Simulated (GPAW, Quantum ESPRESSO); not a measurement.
Consider MnSe (F-43m).

```
Se Mn
1.0
     0.00000    2.91000    2.91000
     2.91000    0.00000    2.91000
     2.91000    2.91000    0.00000
Se Mn
1 1
Direct
  0.75000 0.75000 0.75000
  0.00000 0.00000 0.00000
```

Absorber: atom 2, with 4 Se at 2.52 Å (tetrahedral, site symmetry -43m). Method: Quantum ESPRESSO XSpectra, LDA, excited-electron core hole (neutral cell), 8-atom cell with 5.8 Å between holes, 4×4×4 k points, dipole transitions, Lorentzian half width 0.58 eV up to 4 eV, rising linearly to 4 eV at 25 eV.

The database entry behind the starting cell is an old determination (1938), so it need not match the best structure at ambient conditions.

Question: What does the Mn K edge look like?

Main maxima up to 30 eV above the zero (height): 7.0 eV (1.34) and 15.2 eV (1.30). A K edge sees empty p states, which here mix into the lowest empty bands, so that weight starts at the zero. The total-energy difference is 6546.64 eV. One term is added: -25.71 eV, since the hole is spin-paired here and a spin-polarised one costs that much less in the free atom (computed apart). The photon energy is then 6520.93 eV. The tabulated edge of the element is 6539 eV. The functional leaves an error in such absolute values: in the free atom LDA prices this hole 15.4 eV below PBE (computed apart), and PBE is itself good to a few eV.

The Mn K spectrum (energy from the energy zero of the input (xe0, at the border of filled and empty states); intensity scaled to a mean of 1 over the first 20 eV; the points at xe0, where the cut of filled states can leave a spike, are interpolated):

| E (eV) | intensity |
| --- | --- |
| -2.0 | 0.05 |
| -1.0 | 0.07 |
| 0.0 | 0.14 |
| 1.0 | 0.22 |
| 2.0 | 0.26 |
| 3.0 | 0.33 |
| 4.0 | 0.55 |
| 5.0 | 0.75 |
| 6.0 | 1.12 |
| 7.0 | 1.34 |
| 8.0 | 1.21 |
| 9.0 | 1.15 |
| 10.0 | 1.18 |
| 11.0 | 1.16 |
| 12.0 | 1.18 |
| 13.0 | 1.24 |
| 14.0 | 1.28 |
| 15.0 | 1.30 |
| 16.0 | 1.29 |
| 17.0 | 1.27 |
| 18.0 | 1.26 |
| 19.0 | 1.24 |
| 20.0 | 1.22 |
| 21.0 | 1.21 |
| 22.0 | 1.20 |
| 23.0 | 1.20 |
| 24.0 | 1.19 |
| 25.0 | 1.19 |
| 26.0 | 1.20 |
| 27.0 | 1.21 |
| 28.0 | 1.22 |
| 29.0 | 1.23 |
| 30.0 | 1.23 |
| 31.0 | 1.23 |
| 32.0 | 1.23 |

The unit cell's mesh shows no gap over 0.35 eV. That is right for a metallic compound; for a small-gap or correlated insulator it would be the fault of the functional or of the assumed magnetic order, and the hole would be screened too well. Quadrupole 1s→3d transitions, which feed the pre-edge, are not in the dipole spectrum. The spins start ferromagnetically in a simple order, which needn't be the measured one; gap and edge can depend on it. The holes are only 5.8 Å apart, so the shape is probably not converged with cell size; no larger cell was run here. The structure is a published determination, not relaxed.

Run times and hardware (MnSe, cutoff 57 Ry), on shared hosts:

| program | run | level | atoms | k-mesh | core hole | hardware | wall time |
| --- | --- | --- | --- | --- | --- | --- | --- |
| Quantum ESPRESSO's pw.x | SCF | LDA, spin-polarised | 2 | 8×8×8 | – | 4 MPI ranks of Arm Neoverse V1 | 14 s |
| Quantum ESPRESSO's pw.x | SCF | LDA, spin-polarised | 8 | 5×5×5 | XCH | 4 MPI ranks of Arm Neoverse V1 | 4.8 min |
| Quantum ESPRESSO's xspectra.x | a stored spectrum broadened anew | LDA | 8 | 4×4×4 | XCH | 1 thread of Arm Neoverse V1 | 1.6 s |

Each time is that of one step. Some steps read the files of earlier runs, which need not all be listed here.

[Banner, clock and machine lines of the logs are left out without a mark of their own.]

[Logs are printed without paths, hosts, clocks, repeated set-up lines and the standing remarks that a program may print on its own settings, such as how far it seeks lower states.]

[Hosts, paths, dates, database ids (printed as entryN), source tags and the programs' standing remarks are cut or masked in the printed files.]

[Lists of maxima count a maximum above −3 eV only where it reaches 4 % of the highest in the window and stands out from its surroundings by 2 % of it (1.5 % where it reaches 55 %); shoulders and weaker maxima are passed over, and of the rest the first, up to two pre-edge ones and the few strongest are named.]

[This study's Quantum ESPRESSO runs used version 7.5.]
